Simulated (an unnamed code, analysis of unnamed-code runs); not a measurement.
# A hop of Ga in Ga2S3 (Cc), charge 0, part 2 of 2

How high is the barrier when Ga changes place in Ga2S3 (Cc)? The case: V_Ga hop (3.5 Å), charge 0, in a cell of 80 host atoms with 1 Ga taken out.

unnamed code; plane-wave PAW DFT, PBEsol; nudged elastic band between two relaxed defect structures.

So far, barrier forward (eV): step 4 (nudged elastic band, charge 0, PBEsol) 1.03; step 6 (barrier from single points, PBEsol, denser k-mesh) 1.02.

### 7. Single point at the start point, LDA

Three single points with LDA show how much the barrier depends on that choice; lattice and path are kept. The start is shown; top and end are run alike.

This step: plane-wave PAW DFT, LDA; single point of a defect supercell on a structure of the PBEsol path.

File q0_M1.start.lda/input.yaml:

```yaml
crystal:
  lattice:
    - [11.12258966, -6.39364799, -0.00846553]
    - [11.12258966, 6.39364799, -0.00846553]
    - [-7.20867962, 0.0, 12.01065786]
  atoms:
    - { symbol: Ga, position: [0.36345469, 0.44211672, 0.18106654] }
    - { symbol: Ga, position: [0.1814026, 0.28909751, 0.19646083] }
[... 1 atom line left out ...]
    - { symbol: S, position: [0.37655136, 0.32173384, 0.27484573] }
    - { symbol: S, position: [0.25538349, 0.38589854, 0.49665085] }
[... 3 atom lines left out ...]
    - { symbol: S, position: [0.03927108, 0.46870022, 0.26076581] }
    - { symbol: Ga, position: [0.36144754, 0.42913972, 0.68183277] }
[... 12 atom lines left out ...]
    - { symbol: Ga, position: [0.2670826, 0.65485635, 0.41878254] }
[... 1 atom line left out ...]
    - { symbol: S, position: [0.30003416, 0.84335246, 0.49623251] }
    - { symbol: S, position: [0.19544647, 0.62241211, 0.23068382] }
    - { symbol: S, position: [0.11665362, 0.70133434, 0.49593803] }
[... 10 atom lines left out ...]
    - { symbol: S, position: [0.40317239, 0.45016776, 0.43309437] }
[... 10 atom lines left out ...]
    - { symbol: S, position: [0.54546069, 0.46528861, 0.25940658] }
[... 29 atom lines left out ...]
    - { symbol: S, position: [0.54507944, 0.95636896, 0.76038174] }
basis:
  ecutwfc: 420
  xc_grid: 2
hamiltonian:
  xc: lda
kpoints:
  mp_grid: { grid: [1, 1, 1], shift: [0.25, 0.25, 0.25] }
magnetization:
  spin_polarized: true
  initial_magnetization: 1
  spin_locking: { lock_magnetization: hard }
scf:
  occupations: { method: fermi_dirac, width: 0.01 }
  max_iter: 120
output:
  forces: true
  eigenvalues: true
checkpoint:
  write: "../q0_M1.start.lda.run"
  compress: false
  write_wavefunctions: false
  write_every: 100000
```

Launch:

```sh
> dft run input.yaml --threads 32 --pin off --max-ram 84787MiB --backend cuda --events-out ev --progress --plain --runs-dir out --max-vram 78GiB
```

Wall time 3.3 s (1 × NVIDIA GB200 with 32 threads of Arm Neoverse V2, shared host); peak memory 1.4 GiB; 7.5 s of CPU time.

Read from the output:

- free energy: -156703.4022 eV
- smearing term TS: 5.88e-4 eV
- total moment: 1.000 μB
- integral of the absolute spin density: 1.060 μB
- spin contamination: 0.001237

### 8. Barrier from single points, LDA

Analysis of the runs above: barrier from LDA single points on the PBEsol path.

It gives:

| Item | Value |
| --- | --- |
| barrier forward | 1.097 eV |
| barrier backward | 1.417 eV |
| end less start | -0.3195 eV |

This gives 1.097 eV against the band's 1.027 eV.

### 9. Single point at the start point, r2SCAN

Three single points with a meta-GGA, at its higher cutoff of 500 eV, show what it does to the barrier on the path found. The start is shown; top and end are run alike.

This step: plane-wave PAW DFT, r2SCAN; single point of a defect supercell on a structure of the PBEsol path.

q0_M1.start.r2scan/input.yaml, as its differences from q0_M1.start.lda/input.yaml of step 7:

```diff
@@ -27,6 +27,6 @@
 basis:
-  ecutwfc: 420
+  ecutwfc: 500
   xc_grid: 2
 hamiltonian:
-  xc: lda
+  xc: r2scan
 kpoints:
@@ -44,3 +44,3 @@
 checkpoint:
-  write: "../q0_M1.start.lda.run"
+  write: "../q0_M1.start.r2scan.run"
   compress: false
```

The job ended after 4.3 s (1 × NVIDIA GB200 with 32 threads; peak memory 1.7 GiB).

Numbers from this step:

| Item | Value |
| --- | --- |
| free energy | -161038.0557 eV |
| total moment | 1 μB |
| integral of the absolute spin density | 1.168 μB |
| spin contamination | 0.004836 |

### 10. Barrier from single points, r2SCAN

Analysis of the runs above: barrier from r2SCAN single points on the PBEsol path.

It gives:

```yaml
barrier_forward: 1.116 eV
barrier_backward: 1.439 eV
end_less_start: -0.3234 eV
```

This gives 1.116 eV against the band's 1.027 eV.

### 11. Single point at the top of the path, PBEsol

A single point at the top of the band gives the levels near the gap and the populations there.

This step: plane-wave PAW DFT, PBEsol; single point of a defect supercell on a structure of the PBEsol path.

File q0_M1.top.probe/input.yaml:

```yaml
crystal:
  lattice:
    - [11.12258966, -6.39364799, -0.00846553]
    - [11.12258966, 6.39364799, -0.00846553]
    - [-7.20867962, 0.0, 12.01065786]
  atoms:
    - { symbol: Ga, position: [0.36348892, 0.43089881, 0.183909] }
    - { symbol: Ga, position: [0.18088152, 0.29117002, 0.19550202] }
[... 1 atom line left out ...]
    - { symbol: S, position: [0.35282155, 0.34858875, 0.29247374] }
    - { symbol: S, position: [0.26495151, 0.37718087, 0.49003461] }
[... 17 atom lines left out ...]
    - { symbol: Ga, position: [0.28904652, 0.58185278, 0.42051358] }
[... 1 atom line left out ...]
    - { symbol: S, position: [0.30540035, 0.82385627, 0.497783] }
    - { symbol: S, position: [0.21016286, 0.62012945, 0.24592784] }
    - { symbol: S, position: [0.12163204, 0.68799714, 0.49797039] }
[... 10 atom lines left out ...]
    - { symbol: S, position: [0.49690901, 0.48168548, 0.55254831] }
[... 8 atom lines left out ...]
    - { symbol: S, position: [0.61498065, 0.214136, 0.48974873] }
[... 1 atom line left out ...]
    - { symbol: S, position: [0.54324452, 0.45953987, 0.25532634] }
[... 9 atom lines left out ...]
    - { symbol: S, position: [0.51552979, 0.47149161, 0.7046387] }
[... 19 atom lines left out ...]
    - { symbol: S, position: [0.54474507, 0.95559298, 0.76406547] }
basis:
  ecutwfc: 420
  xc_grid: 2
hamiltonian:
  xc: pbesol
kpoints:
  mp_grid: { grid: [1, 1, 1], shift: [0.25, 0.25, 0.25] }
magnetization:
  spin_polarized: true
  initial_magnetization: 1
  spin_locking: { lock_magnetization: hard }
scf:
  occupations: { method: fermi_dirac, width: 0.01 }
  max_iter: 120
output:
  forces: true
  eigenvalues: true
  eigenstates: { localisation: true }
  populations: true
  write_density: true
  write_potential: true
  volumetric_format: npy
  elf: true
checkpoint:
  write: "../q0_M1.top.probe.run"
  compress: false
  write_wavefunctions: false
  write_every: 100000
```

The job ended after 4.8 s (1 × NVIDIA GB200 with 32 threads; peak memory 1.8 GiB).

Read from the output:

- free energy: -158563.8742 eV
- total moment: 1.000 μB
- integral of the absolute spin density: 1.105 μB
- spin contamination: 0.002846

From eigenstates.tsv, first k-point; energies on the run's zero. The participation number counts the atoms that a state is spread over, of 79; bands count from 0.

```
spin  band  energy (eV)  occupation  participation  largest share on  share
down   339        5.020        1.00           18.5               S48   0.11
down   340        5.057        1.00           14.2               S69   0.15
down   341        5.201        1.00            6.9                S5   0.34
down   342        5.350        1.00           16.8               S58   0.11
down   343        5.386        1.00           12.4               S18   0.16
down   344        5.411        1.00           10.5               S78   0.20
down   345        5.621        0.00            4.4               S47   0.35
down   346        6.573        0.00            9.0              Ga23   0.22
down   347        7.549        0.00           10.2               S38   0.22
down   348        7.828        0.00           36.8              Ga52   0.10
down   349        7.899        0.00           50.9              Ga52   0.05
  up   340        5.041        1.00           19.4               S69   0.12
  up   341        5.098        1.00           14.0               S38   0.16
  up   342        5.207        1.00            7.7                S5   0.31
  up   343        5.344        1.00           13.6               S58   0.14
  up   344        5.380        1.00           11.4               S18   0.17
  up   345        5.406        1.00            9.7               S78   0.20
  up   346        6.504        0.00            8.9              Ga23   0.23
  up   347        7.497        0.00            9.4               S38   0.23
  up   348        7.808        0.00           25.2              Ga52   0.13
  up   349        7.888        0.00           54.7              Ga52   0.05
  up   350        7.913        0.00           58.6              Ga61   0.04
```

Under PBEsol at one point at (¼, ¼, ¼), the highest filled state is spin down, spread over 10 of 79 atoms, and the lowest empty one, 0.21 eV above it, is spin down, spread over 4 of 79 atoms.

The largest moments in the atoms' spheres: S47 0.25, S38 0.21, S58 0.03, S25 0.02, S65 0.01, S9 0.01 μB.

### 12. Band with another choice: climbing from the start

The image climbs from the first iteration, which is safe only if the first guess is near the path.

This step: plane-wave PAW DFT, PBEsol; nudged elastic band between two relaxed defect structures.

File q0_M1.try0/input.yaml:

```yaml
crystal:
  lattice:
    - [11.12258966, -6.39364799, -0.00846553]
    - [11.12258966, 6.39364799, -0.00846553]
    - [-7.20867962, 0.0, 12.01065786]
  atoms:
    - { symbol: Ga, position: [0.36345469, 0.44211672, 0.18106654] }
    - { symbol: Ga, position: [0.1814026, 0.28909751, 0.19646083] }
    - { symbol: Ga, position: [0.27518741, 0.18312309, 0.44031893] }
    - { symbol: S, position: [0.37655136, 0.32173384, 0.27484573] }
    - { symbol: S, position: [0.25538349, 0.38589854, 0.49665085] }
    - { symbol: S, position: [0.20771764, 0.12561268, 0.24683001] }
    - { symbol: S, position: [0.11760871, 0.19689897, 0.49335142] }
    - { symbol: S, position: [0.45688215, 0.05072842, 0.0172113] }
    - { symbol: S, position: [0.03927108, 0.46870022, 0.26076581] }
    - { symbol: Ga, position: [0.36144754, 0.42913972, 0.68183277] }
    - { symbol: Ga, position: [0.43426579, 0.36499077, 0.93686894] }
    - { symbol: Ga, position: [0.18214642, 0.27322634, 0.68507578] }
    - { symbol: Ga, position: [0.27736407, 0.17925236, 0.93481443] }
    - { symbol: S, position: [0.37977432, 0.27980888, 0.7456619] }
    - { symbol: S, position: [0.28125152, 0.37759021, 0.991575] }
    - { symbol: S, position: [0.2056791, 0.11487026, 0.74245183] }
    - { symbol: S, position: [0.1233915, 0.21235686, 1.00245347] }
    - { symbol: S, position: [0.45239188, 0.0436402, 0.51438836] }
    - { symbol: S, position: [0.04839509, 0.45545772, 0.75927516] }
    - { symbol: Ga, position: [0.36700203, 0.93627415, 0.19180875] }
    - { symbol: Ga, position: [0.43409873, 0.85942622, 0.43840767] }
    - { symbol: Ga, position: [0.17745348, 0.78558502, 0.18446005] }
    - { symbol: Ga, position: [0.2670826, 0.65485635, 0.41878254] }
    - { symbol: S, position: [0.3776271, 0.78373838, 0.24571478] }
    - { symbol: S, position: [0.30003416, 0.84335246, 0.49623251] }
    - { symbol: S, position: [0.19544647, 0.62241211, 0.23068382] }
    - { symbol: S, position: [0.11665362, 0.70133434, 0.49593803] }
    - { symbol: S, position: [0.45887466, 0.54638943, 0.01008642] }
    - { symbol: S, position: [0.04428798, 0.96558474, 0.25871954] }
    - { symbol: Ga, position: [0.36760436, 0.92548636, 0.68975047] }
    - { symbol: Ga, position: [0.43337678, 0.86800163, 0.94475861] }
    - { symbol: Ga, position: [0.1795598, 0.7773369, 0.68943934] }
    - { symbol: Ga, position: [0.27782412, 0.68165828, 0.93639957] }
    - { symbol: S, position: [0.37856383, 0.78063577, 0.75153574] }
    - { symbol: S, position: [0.28106922, 0.88091593, 0.99916391] }
    - { symbol: S, position: [0.2038868, 0.61961112, 0.74528686] }
    - { symbol: S, position: [0.11901388, 0.7066118, 0.99307754] }
    - { symbol: S, position: [0.40317239, 0.45016776, 0.43309437] }
    - { symbol: S, position: [0.04459791, 0.96135827, 0.75850842] }
    - { symbol: Ga, position: [0.8631727, 0.43458305, 0.19083818] }
    - { symbol: Ga, position: [0.93302488, 0.36278076, 0.4435408] }
    - { symbol: Ga, position: [0.68114139, 0.27862379, 0.18964404] }
    - { symbol: Ga, position: [0.77875254, 0.17666847, 0.44431082] }
    - { symbol: S, position: [0.87858331, 0.28425901, 0.24971852] }
    - { symbol: S, position: [0.78162154, 0.37680346, 0.49967126] }
    - { symbol: S, position: [0.7043376, 0.12342837, 0.24796146] }
    - { symbol: S, position: [0.62816223, 0.18961505, 0.49239941] }
    - { symbol: S, position: [0.95926022, 0.04796807, 0.01035801] }
    - { symbol: S, position: [0.54546069, 0.46528861, 0.25940658] }
    - { symbol: Ga, position: [0.86749143, 0.43060554, 0.69180054] }
    - { symbol: Ga, position: [0.93145491, 0.36812034, 0.94162481] }
    - { symbol: Ga, position: [0.67865376, 0.27256627, 0.67634712] }
    - { symbol: Ga, position: [0.77701565, 0.18190919, 0.93731124] }
    - { symbol: S, position: [0.87842456, 0.28266247, 0.75018272] }
    - { symbol: S, position: [0.78055352, 0.38051979, 0.99839536] }
    - { symbol: S, position: [0.70278444, 0.12231301, 0.74627641] }
    - { symbol: S, position: [0.62026684, 0.20618775, 0.99659076] }
    - { symbol: S, position: [0.97125409, 0.04132575, 0.50371374] }
    - { symbol: S, position: [0.53951255, 0.45794877, 0.74461058] }
    - { symbol: Ga, position: [0.86484021, 0.93807198, 0.19265984] }
    - { symbol: Ga, position: [0.93402823, 0.86959545, 0.44385908] }
    - { symbol: Ga, position: [0.68258744, 0.77990351, 0.18867925] }
    - { symbol: Ga, position: [0.78405509, 0.6796061, 0.43874993] }
    - { symbol: S, position: [0.87974538, 0.78600394, 0.24997576] }
    - { symbol: S, position: [0.78299002, 0.87913537, 0.49878238] }
    - { symbol: S, position: [0.70506971, 0.62327822, 0.24660568] }
    - { symbol: S, position: [0.62527152, 0.70208264, 0.49425876] }
    - { symbol: S, position: [0.95707386, 0.54824769, 0.0091845] }
    - { symbol: S, position: [0.54763586, 0.96090785, 0.26289562] }
    - { symbol: Ga, position: [0.86354792, 0.93691399, 0.69228021] }
    - { symbol: Ga, position: [0.93162404, 0.86871822, 0.94076374] }
    - { symbol: Ga, position: [0.6819267, 0.77715247, 0.68660714] }
    - { symbol: Ga, position: [0.77592386, 0.68331687, 0.93635351] }
    - { symbol: S, position: [0.8788382, 0.78370857, 0.74822825] }
    - { symbol: S, position: [0.78209687, 0.88089953, 0.99888691] }
    - { symbol: S, position: [0.70522956, 0.61976979, 0.74367271] }
    - { symbol: S, position: [0.62044891, 0.7060617, 0.9960013] }
    - { symbol: S, position: [0.96358281, 0.54166082, 0.51320105] }
    - { symbol: S, position: [0.54507944, 0.95636896, 0.76038174] }
basis:
  ecutwfc: 420
  xc_grid: 2
hamiltonian:
  xc: pbesol
kpoints:
  mp_grid: { grid: [1, 1, 1], shift: [0.25, 0.25, 0.25] }
magnetization:
  spin_polarized: true
  initial_magnetization: 1
  spin_locking: { lock_magnetization: hard }
scf:
  occupations: { method: fermi_dirac, width: 0.01 }
  max_iter: 120
output:
  forces: true
neb:
  images: 5
  f_tol: 0.04
  climbing: immediate
  initial_path: idpp
  max_iterations: 30
  order_check: false
  final_atoms:
    - { symbol: Ga, position: [0.35843971, 0.44798457, 0.19565501] }
    - { symbol: Ga, position: [0.18221102, 0.27980283, 0.1909697] }
[... 1 atom line left out ...]
    - { symbol: S, position: [0.37944263, 0.28917201, 0.25370367] }
    - { symbol: S, position: [0.2707121, 0.37162724, 0.49136474] }
[... 3 atom lines left out ...]
    - { symbol: S, position: [0.04375246, 0.46261299, 0.25892825] }
    - { symbol: Ga, position: [0.34140045, 0.43794092, 0.68316942] }
[... 12 atom lines left out ...]
    - { symbol: Ga, position: [0.43512325, 0.34599654, 0.44433837] }
[... 1 atom line left out ...]
    - { symbol: S, position: [0.28814897, 0.86008719, 0.49757575] }
    - { symbol: S, position: [0.21218436, 0.62516045, 0.26095619] }
    - { symbol: S, position: [0.12657652, 0.70634133, 0.4974253] }
[... 10 atom lines left out ...]
    - { symbol: S, position: [0.47110757, 0.51992405, 0.57336185] }
[... 10 atom lines left out ...]
    - { symbol: S, position: [0.5457072, 0.46088932, 0.26166728] }
[... 29 atom lines left out ...]
    - { symbol: S, position: [0.54520582, 0.96069092, 0.76591534] }
```

The job ended after 1.9 min (1 × NVIDIA GB200 with 32 threads; peak memory 3.6 GiB).

The change under test: climbing from the start; step limits can differ too, as the input shows.

The path, image by image:

```
image  path (Å)  energy (eV)     Ga23: x, y, z (Å)
    0     0.000       0.0000   7.235, 2.479, 5.022
    1     1.041       0.3710   7.218, 2.293, 5.285
    2     2.082       0.5770   7.156, 2.198, 5.418
    3     3.123       1.0270   6.644, 1.860, 5.048
    4     4.305       0.6690   5.847, 1.402, 5.149
    5     5.486       0.4250   5.570, 0.385, 5.232
    6     6.667      -0.3190  5.485, -0.570, 5.330
```

Read from the output:

| Item | Value |
| --- | --- |
| free energy | -158563.8737 eV |
| total moment | 1 μB |
| integral of the absolute spin density | 1.105 μB |
| spin contamination | 0.002824 |
| barrier forward | 1.028 eV |
| barrier backward | 1.346 eV |
| end less start | -0.3187 eV |
| hop length | 3.529 Å |

Track of the atom that was set to move:

```
image  x (Å)  y (Å)  z (Å)  nearest neighbour  distance (Å)
    0  7.235  2.479  5.022                  S         2.281
    1  7.218  2.293  5.285                  S         2.323
    2  7.156  2.198  5.418                  S         2.316
    3  6.644   1.86  5.048                  S         2.336
    4  5.847  1.402  5.149                  S         2.324
    5   5.57  0.385  5.232                  S         2.224
    6  5.485  -0.57   5.33                  S         2.269
```

This gives 1.028 eV against the band's 1.027 eV, in 18 iterations against 18.

### 13. Summary of results

```json
{"barrier forward": "1.03 eV (in doubt, see below)", "barrier backward": "1.35 eV", "end less start": "-0.32 eV", "hop length": "3.53 Å", "band iterations, as the log counts them": "18", "barrier from single points, PBEsol, denser k-mesh": "1.02 eV (in doubt, see below)", "barrier from single points, LDA": "1.10 eV (in doubt, see below)", "barrier from single points, r2SCAN": "1.12 eV (in doubt, see below)"}
```

**Reading.** The top of the band lies 1.03 eV above the start and 1.35 eV above the end. In at least one step between neighbouring images a covalent bond changes partner or an atom goes far. The images sample such a step coarsely, so the top may lie higher. The ends differ by 0.32 eV, so they aren't like places or like states; the smaller barrier is only the way out of the higher one. Across functionals on this path (PBEsol 1.027, LDA 1.097 and r2SCAN 1.116 eV) the forward values spread by 0.089 eV. Keep in mind: one k-point off the zone centre stands for the whole zone; PBEsol makes the gap too small and tends to spread out bound carriers.

[Logs are printed without paths, hosts, clocks, repeated set-up lines and the standing remarks that a program may print on its own settings, such as how far it seeks lower states.]

[Hosts, paths, dates, database ids (printed as entryN), source tags and the programs' standing remarks are cut or masked in the printed files.]
